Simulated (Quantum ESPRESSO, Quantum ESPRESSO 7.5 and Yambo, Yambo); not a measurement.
## SnS2 (P-3m1): Bethe-Salpeter spectra with Yambo

Aim: the absorption spectrum of SnS2 (P-3m1) with electron-hole interaction, and what each part of the kernel does.

Program: Quantum ESPRESSO 7.5 and Yambo 5.3.0. Level of theory: PBE and many-body steps on it, plane waves. Results are calculated unless marked as measured.

## (1) Starting point

Symmetry: P-3m1, No. 164, trigonal system. Conventional cell: a = 3.646 Å, b = 3.646 Å, c = 5.893 Å, α = 90.00°, β = 90.00°, γ = 120.00°. Sn has 6 S at 2.58 Å nearest. Nearest to S lie 3 Sn at 2.58 Å. Farther neighbours and most contacts between anions are not listed.

Geometry: measured lattice (from a paper); atoms relaxed with PBE; the structure entry is the Materials Project's. The runs that relaxed it are not among those shown.

## (2) Empty states on the mesh, 6×6×4 mesh, 117 bands

This step: Quantum ESPRESSO 7.5; DFT, PBE, plane waves, norm-conserving pseudopotentials.

The sums over transitions need many empty states on a uniform mesh; this step solves for them.

pw.in

```
&control
  calculation = 'nscf'
  prefix = 'x'
  outdir = 'o'
  pseudo_dir = 'pseudo'
/
&system
  ibrav = 0
  nat = 3
  ntyp = 2
  ecutwfc = 84.0
  nbnd = 117
  force_symmorphic = .true.
/
&electrons
  conv_thr = 1e-9
  electron_maxstep = 80
  diago_full_acc = .true.
  diago_thr_init = 5e-6
/
ATOMIC_SPECIES
  Sn 118.71 Sn.upf
  S 32.06 S.upf
CELL_PARAMETERS angstrom
  3.6455998776 0.0000000284 0.0000000000
  -1.8227999634 3.1571820918 0.0000000000
  0.0000000000 0.0000000000 5.8934000000
ATOMIC_POSITIONS crystal
  Sn 0.0000000000 0.0000000000 0.0000000000
  S 0.3333333333 0.6666666667 0.2527495579
  S 0.6666666667 0.3333333333 0.7472504421
K_POINTS automatic
  6 6 4 0 0 0
```

The run is started by

```sh
$ OMP_NUM_THREADS=1 mpirun -n 4 pw.x -nk 4 -in pw.in > pw.out
```

The program printed:

```text
Program PWSCF v.7.5 starts

     This program is part of the open-source Quantum ESPRESSO suite
     for quantum simulation of materials; please cite
         "P. Giannozzi et al., J. Phys.:Condens. Matter 21 395502 (2009);
         "P. Giannozzi et al., J. Phys.:Condens. Matter 29 465901 (2017);
         "P. Giannozzi et al., J. Chem. Phys. 152 154105 (2020);
     in publications or presentations arising from this work. More details at

     Atomic positions and unit cell read from directory:
     o/x.save/

     Message from routine setup:
[...]
51.8001  51.9774  51.9774  53.9377  53.9377  54.1223  54.8375  55.6018
     [... 3 further rows ...]
    67.3782  68.4685  68.4685  68.6907  68.6907  69.1680  69.6139  69.8941
    69.8941  70.1089  71.1854  71.3827  73.0943

          k =-0.0000 0.1925 0.0000 (  5917 PWs)   bands (ev):

     [... further k-points ...]

     highest occupied, lowest unoccupied level (ev):     7.4434    8.8877

     XML data file, pseudopotentials, collected wavefunctions

=------------------------------------------------------------------------------=
   JOB DONE.
=------------------------------------------------------------------------------=
```

Wall time 51 s (4 MPI ranks of Intel Xeon Platinum 8259CL at 2.50GHz (Skylake/Cascade Lake), shared host); peak memory 0.5 GiB.

This step gave:

```yaml
gap: 1.444 eV
k_of_the_valence_top: 0, 0, 0
k_of_the_conduction_bottom: 0, -0.5, 0.25
least_direct_gap: 1.885 eV
k_points_computed: 24
lowest_point_of_the_top_converged_band_above_the_valence_top: 65.5648 eV
```

On this mesh the gap is 1.444 eV.

The density comes from a self-consistent run that is not shown.

## (3) Conversion and set-up

This step: Yambo 5.3.0; conversion and set-up on PBE, plane waves, norm-conserving pseudopotentials.

The states are converted to the many-body program's format and the q mesh is built.

The run is started by

```sh
$ (cd o/x.save; p2y > p2y.log; mv SAVE ../..); yambo > setup.log
```

The program printed:

```text
 Yambo, version 5.3.0

 [02] CORE Variables Setup
 =========================

  [02.01] Unit cells
  ==================

  Cell kind             :  HCP
  Atoms in the cell     :  Sn  S
  number of Sn atoms    :  1
  number of S  atoms    :  2

  List of atomic masses
  Mass of Sn    :  118.7100
  Mass of S     :  32.06000

  List of atomic coordinates    : [cc]
  Sn1       :  0.000000  0.000000  0.000000  order 1
  S1       : -0.313360E-7   3.97747      2.81485     order 2
  S2       :  3.444593  1.988737  8.322062  order 3

[...]
Q [ 1]         [rlu]:  0.000000  0.000000  0.000000
 Q [ 2]         [rlu]:  0.000000  0.000000  0.250000
 Q [ 3]         [rlu]:  0.000000  0.000000 -0.500000
[...]
Q [ 8]         [rlu]:  0.71465E-16  0.33333      0.25000
 Q [ 9]         [rlu]:  0.71465E-16  0.33333     -0.50000
 Q [10]         [rlu]: -0.10720E-15 -0.50000       0.0000
     [... 12 further rows ...]
 Q [23]         [rlu]:  0.71465E-16  0.33333     -0.25000
 Q [24]         [rlu]: -0.166667  0.500000 -0.250000

  [03.01] X indexes
  =================

   [03.01.01] Sigma indexes
   ========================

 [06] Game Over & Game summary
```

## (4) Screening and self-energy, 6×6×4 mesh, 117 bands, screening to 149.7 eV

Now the one-shot GW correction: screening in the RPA, then the self-energy of the levels asked for.

This step: G0W0 on PBE, plane waves, norm-conserving pseudopotentials.

gw1.in

```
HF_and_locXC
gw0
dyson
ppa
em1d
rim_cut
RandQpts= 1000000
RandGvec= 1 RL
EXXRLvcs= 84 Ry
VXCRLvcs= 336 Ry
Chimod= "HARTREE"
% BndsRnXp
 1 | 117 |
%
NGsBlkXp= 11 Ry
% LongDrXp
 1 | 1 | 1 |
%
% GbndRnge
 1 | 117 |
%
DysSolver= "n"
ExtendOut
PPAPntXp= 27.21138 eV
% QPkrange
 1 | 1 | 16 | 19 |
 11 | 11 | 16 | 19 |
%
```

The run is started by

```sh
$ OMP_NUM_THREADS=1 mpirun -n 4 yambo -F gw1.in -J gw1 -C gw1 > gw1.log
```

The program printed:

```text
 Yambo, version 5.3.0

 [02] CORE Variables Setup
 =========================

  [... cell, symmetries and grids as in the set-up ...]

  [02.05] Energies & Occupations
  ==============================

  [X] === General ===
  [X] Electronic Temperature                        :  0.000000  0.000000 [eV K]
  [X] Bosonic    Temperature                        :  0.000000  0.000000 [eV K]
  [X] Finite Temperature mode                       : no
  [X] El. density                                   :  0.50124E+24 [cm-3]
[...]
QP @ state[ 1 ] b range                          :  16  19
   QP @ state[ 2 ] K range                          :  11  11
   QP @ state[ 2 ] b range                          :  16  19
   GF energies kind                                 : Perdew, Burke & Ernzerhof(X)+Perdew, Burke & Ernzerhof(C)
   GF WF`s kind                                     : Perdew, Burke & Ernzerhof(X)+Perdew, Burke & Ernzerhof(C)
   Xs energies kind                                 : Perdew, Burke & Ernzerhof(X)+Perdew, Burke & Ernzerhof(C)
   Xs WF`s kind                                     : Perdew, Burke & Ernzerhof(X)+Perdew, Burke & Ernzerhof(C)

 [11] Game Over & Game summary
```

Numbers from this step:

```
G0W0 gap on the points computed              : 2.401 eV
starting gap on the mesh                     : 1.444 eV
k of the valence top                         : 0, 0, 0
k of the conduction bottom                   : 0, -0.5, 0.25
least direct G0W0 gap on the computed points : 2.812 eV
```

The gap on the mesh goes from 1.44 eV to 2.40 eV, a correction of +0.96 eV.

The gap opens by 0.957 eV; the next steps shift the empty bands rigidly by 0.926 eV, the correction at the start's least direct gap.

## (5) Excitons

Light makes an electron and a hole together. The Bethe-Salpeter equation adds their screened attraction and their exchange, in a window of bands around the gap.

This step: Bethe-Salpeter equation on PBE with a scissors shift, plane waves, norm-conserving pseudopotentials.

bse3.in

```
optics
bss
bse
em1s
dipoles
rim_cut
RandQpts= 1000000
RandGvec= 1 RL
Chimod= "HARTREE"
BSKmod= "SEX"
BSEmod= "resonant"
BSSmod= "d"
BSENGexx= 30 Ry
BSENGBlk= 6 Ry
% BSEQptR
 1 | 1 |
%
% BSEBands
 13 | 21 |
%
% BEnRange
 0 | 8 | eV
%
% BDmRange
 0.1 | 0.1 | eV
%
BEnSteps= 161
% BLongDir
 1 | 0 | 0 |
%
% BndsRnXs
 1 | 63 |
%
NGsBlkXs= 6 Ry
% LongDrXs
 1 | 1 | 1 |
%
% KfnQP_E
 0.926 | 1.0 | 1.0 |
%
WRbsWF
```

The run is started by

```sh
$ OMP_NUM_THREADS=1 mpirun -n 4 yambo -F bse3.in -J bse3 -C bse3 > bse3.log
```

The program printed:

```text
 Yambo, version 5.3.0

 [02] CORE Variables Setup
 =========================

  [... cell, symmetries and grids as in the set-up ...]

  [02.05] Energies & Occupations
  ==============================

  [X] === General ===
  [X] Electronic Temperature                        :  0.000000  0.000000 [eV K]
  [X] Bosonic    Temperature                        :  0.000000  0.000000 [eV K]
  [X] Finite Temperature mode                       : no
  [X] El. density                                   :  0.50124E+24 [cm-3]
  [X] Fermi Level                                   :  7.443394 [eV]

  [X] === Gaps and Widths ===
  [X] Conduction Band Min                           :  1.444298 [eV]
  [X] Valence Band Max                              :  0.000000 [eV]
  [X] Filled Bands                                  :  17
  [X] Empty Bands                                   :   18  117
  [X] Direct Gap                                    :  1.885129 [eV]
  [X] Direct Gap localized at k                     :  11
  [X] Indirect Gap                                  :  1.444298 [eV]
  [X] Indirect Gap between kpts                     :   1  11
  [X] Last valence band width                       :  1.427714 [eV]
  [X] 1st conduction band width                     :  1.684421 [eV]

 [03] Transferred momenta grid and indexing
 ==========================================

 [BZ sampling] Q-grid is User defined and/or read from the database

 IBZ Q-points                                      :  24
 BZ  Q-points                                      :  144

 K/Q-points units:
 rlu = crystal or reduced units; cc = cartesian coordinates; iku = interal k-units

 Q [ 1]         [rlu]:  0.000000  0.000000  0.000000
 Q [ 2]         [rlu]:  0.000000  0.000000  0.250000
 Q [ 3]         [rlu]:  0.000000  0.000000 -0.500000
 Q [ 4]         [rlu]:  0.35732E-16  0.16667       0.0000
 Q [ 5]         [rlu]:  0.35732E-16  0.16667      0.25000
 Q [ 6]         [rlu]:  0.35732E-16  0.16667     -0.50000
 Q [ 7]         [rlu]:  0.71465E-16  0.33333       0.0000
 Q [ 8]         [rlu]:  0.71465E-16  0.33333      0.25000
 Q [ 9]         [rlu]:  0.71465E-16  0.33333     -0.50000
 Q [10]         [rlu]: -0.10720E-15 -0.50000       0.0000
     [... 12 further rows ...]
 Q [23]         [rlu]:  0.71465E-16  0.33333     -0.25000
 Q [24]         [rlu]: -0.166667  0.500000 -0.250000

  [03.01] X + BSE indexes
  =======================

   [03.01.01] Sigma indexes
   ========================

 [04] Coloumb potential Random Integration (RIM)
 ===============================================

  [04.01] RIM initialization
  ==========================

  * Diagonal components only detected *

  8 x (sBL volume)        :  0.030105 [a.u.]
  sBZ random points       :  1000000
  Points outside the sBZ  :   7994252
  RL volume               :  0.541887 [a.u.]
  Integrated volume       :  0.542276 [a.u.]

  [04.02] RIM integrals
  =====================

  Gamma point sphere radius             :  0.056428 [a.u.]
  Points outside the sphere             :   799564
  [Int_sBZ(q=0) 1/q^2]*(Vol_sBZ)^(-1/3) =:  7.694904
                                 should be <:  7.795600

  Summary of Coulomb integrals for non-metallic bands |Q|[au] RIM/Bare

  Q [1] 0.100000E-4 0.987083 * Q [2] 0.141044 0.996025
  Q [4] 0.175521 1.084584 * Q [5] 0.225169 1.046747
  Q [22] 0.225169 1.045646 * Q [3] 0.282088 1.005469
  Q [13] 0.304012 1.029769 * Q [6] 0.332237 1.012107
  Q [14] 0.335137 1.022835 * Q [7] 0.351043 1.022292
  Q [8] 0.378318 1.018179 * Q [23] 0.378318 1.017783
[...]
Q [18] 0.543349 1.008046 * Q [11] 0.545127 1.009157
  Q [12] 0.597364 1.006694 * Q [19] 0.608024 1.008026
  Q [20] 0.624169 1.007494 * Q [21] 0.670274 1.005910

 [WARNING] [Xs] User bands 1-63 break level degeneracy

 [05] External/Internal QP corrections
 =====================================

 [QP_apply] Action to be applied: USER defined scissor

  [05.01]  QP corrections report
  ==============================

  [K+QP] === General ===
[...]
[K+QP] Empty Bands                                :   18  117
  [K+QP] Direct Gap                                 :  2.811129 [eV]
  [K+QP] Direct Gap localized at k                  :  11
  [K+QP] Indirect Gap                               :  2.370298 [eV]
  [K+QP] Indirect Gap between kpts                  :   1  11
  [K+QP] Last valence band width                    :  1.427714 [eV]
  [K+QP] 1st conduction band width                  :  1.684421 [eV]

  [coarse-grid] Minimum Bare Gap        [ev]:  1.444298
  [coarse-grid] Minimum Gap Correction  [ev]:  0.926000

  Eqp @ K [ 1]
  -128.9401  -84.7195  -84.7195  -84.7109  -20.9529  -20.9529  -20.9114  -20.8849
  -20.88487 -13.74348 -11.72440  -5.69536  -0.56660  -0.56660  -0.31708  -0.31708
    0.00000   2.84636   4.65454   6.40468   6.40468   9.79570  10.45968  10.45968
   11.58708  12.04010  12.04010  12.57452  12.96126  12.96126  14.64323  15.05440
   19.10495  19.10495  20.99394  21.03913  22.30482  22.30482  24.15277  24.15277
  Eqp @ K [ 2]
  -128.9401  -84.7194  -84.7194  -84.7110  -20.9525  -20.9525  -20.9116  -20.8848
[...]
Eqp @ K [ 3]
[...]
Eqp @ K [ 4]
[...]
Eqp @ K [ 5]
[...]
Eqp @ K [ 6]
[...]
Eqp @ K [ 7]
[...]
Eqp @ K [ 8]
[...]
Eqp @ K [ 9]
[...]
-20.85354 -11.79267 -11.23286  -6.87999  -4.56313  -2.37587  -2.35219  -0.72221
     [... 53 further rows ...]
   12.15654  13.08025  14.57672  15.23683  16.25445  16.76070  17.30823  17.92261
   18.86208  19.58297  20.86641  21.15165  22.18210  22.84572  23.48717  24.00824

 [06] Dipoles
 ============

  [06.01] Setup: observables and procedures
  =========================================

  [WARNING] [x,Vnl] slows the Dipoles computation. To neglect it rename the ns.kb_pp file

  [WARNING] [r,Vnl^pseudo] included in position and velocity dipoles.

  [WARNING] In case H contains other non local terms, these are neglected

 [07] Static Dielectric Matrix
 =============================

 [WR./bse3//ndb.em1s]------------------------------------------------------------
  Brillouin Zone Q/K grids (IBZ/BZ)                :   24  144   24  144
  RL vectors                                       :   7307 [WF]
  Coulomb cutoff potential                         : none
  Electronic Temperature                           :  0.000000 [K]
  Bosonic    Temperature                           :  0.000000 [K]
  Static diel. fun.  energies                      : Perdew, Burke & Ernzerhof(X)+Perdew, Burke & Ernzerhof(C)
  wavefunctions                                    : Perdew, Burke & Ernzerhof(X)+Perdew, Burke & Ernzerhof(C)
  Global Gauge                                     : length
  X matrix size                                    :  123
  X band range                                     :    1   63
  X e/h energy range                               : -1.000000 -1.000000 [eV]
  X Time ordering                                  : T
  X Hxc Kernel                                     : HARTREE
  X Drude frequency                                :  0.000000  0.000000
  X poles                                          :  100.0000 [o/o]
  RL vectors in the sum                            :   7307
  [r,Vnl] included                                 : yes
  Field direction                                  :  0.577350E-5  0.577350E-5  0.577350E-5
  BZ energy Double Grid                            : no
  BZ energy DbGd points                            : 0
  BZ Q point size factor                           : -1.000000
  X Optical Averaged directions                    : none

 [08] Bethe Salpeter Equation driver
 ===================================

  [08.01] Bethe Salpeter Equation @q1
  ===================================

   [08.01.01] Transition pre-analysis @q1
   ======================================

   [08.01.02] Transition Groups build-up @q1
   =========================================

   [BSK] Transition groups (total):   48
   [BSK] Size (resonant):  2880
   [BSK]         (total):  2880
   [BSK] N. of matrices :  1

   [08.01.03] Loading Dipoles @q1
   ==============================

   [08.01.04] Independent Particles properties @q1
   ===============================================

   ==========================================================

   [BSE] Exchange components :  1267
   [BSE] Correlation components :   123   615

    [08.01.05.01] Screened interaction header I/O
    =============================================

    [08.01.05.02] Main kernel loop
    ==============================

    [08.01.05.03] Wave-Function Phases
    ==================================

    [BSE] WF phases found       :  76.38889 [o/o]

   [08.01.06] BSE solver(s) @q1
   ============================

   [08.01.07] Diago Solver @q1
   ===========================

 [11] Game Over & Game summary
```

This step gave:

```
transitions in the window                                      : 2880
direct gap of the transition levels                            : 2.811 eV
lowest state                                                   : 2.483 eV
first strong exciton (over a fiftieth of the strongest listed) : 2.617 eV
binding of the lowest state below the direct gap               : 0.3285 eV
Coulomb term of one mesh cell                                  : 0.2437 eV
```

The binding is 1.3 times the screened Coulomb term of one mesh cell (0.24 eV), so it is not shown settled.

The lowest state lies at 2.483 eV, 0.328 eV under the direct gap.

Lines within 3 meV are set at the lowest of them, and the highest group, which the list may cut short, is left out. Lines of the exciton spectrum (strongest = 100):

```
position (eV)  lines merged  strength, relative
        2.483             1                 0.0
        2.510             2                 0.0
        2.617             3                 100
        2.639             1                 0.0
        2.728             3                 0.0
        2.759             1                 0.0
        2.768             2                 0.0
        2.774             3                 1.4
        2.783             2                 0.0
        2.817             4                 0.0
```

The ε₂ has structure finer than the step of the table below, so its rows give means over 0.2 eV, whole bins alone (the curve runs from 0 to 8 eV). Peaks (eV: height): BSE 3.20: 11.0, 4.35: 33.7, 5.25: 20.7; no electron-hole interaction 3.40: 7.38, 4.75: 21.4, 5.95: 16.1, 7.85: 9.12.

Field along x; broadening 0.1 eV; transition window only. Limits: finite bands, cutoff and mesh; no spin-orbit coupling; exciton not shown settled in the k mesh. ε₂ against photon energy; means over each step:

```csv
photon energy (eV),BSE,no electron-hole interaction
0.2,0.0862,0.0657
0.4,0.0954,0.0718
0.6,0.106,0.0789
0.8,0.120,0.0872
1.0,0.136,0.0971
1.2,0.156,0.109
1.4,0.182,0.124
1.6,0.217,0.143
1.8,0.266,0.168
2.0,0.342,0.203
2.2,0.484,0.257
2.4,0.910,0.360
2.6,2.30,0.685
2.8,2.04,1.71
3.0,4.69,1.32
3.2,9.36,2.60
3.4,5.34,6.37
3.6,7.15,4.42
3.8,7.66,4.98
4.0,12.2,4.72
4.2,21.4,6.54
4.4,27.6,6.01
4.6,15.7,12.1
4.8,9.73,19.9
5.0,9.18,15.5
5.2,16.3,14.7
5.4,15.4,10.2
5.6,10.4,12.8
5.8,8.22,13.4
6.0,9.27,14.5
6.2,9.47,12.6
6.4,6.38,12.8
6.6,7.57,10.2
6.8,6.88,9.09
7.0,5.12,10.4
7.2,4.75,7.66
7.4,5.84,6.40
7.6,6.05,7.13
7.8,4.32,8.67
```

[end of part 1 of 3]

[Paths, hosts, dates, memory and timing lines, banners, echoed tables and standing remarks are left out of the program output.]

[Logs are printed without paths, hosts, clocks, repeated set-up lines and the standing remarks that a program may print on its own settings, such as how far it seeks lower states.]

[Runs of the session that timed out or met a known fault of the program may be left out.]

[Hosts, paths, dates, database ids (printed as entryN), source tags and the programs' standing remarks are cut or masked in the printed files.]
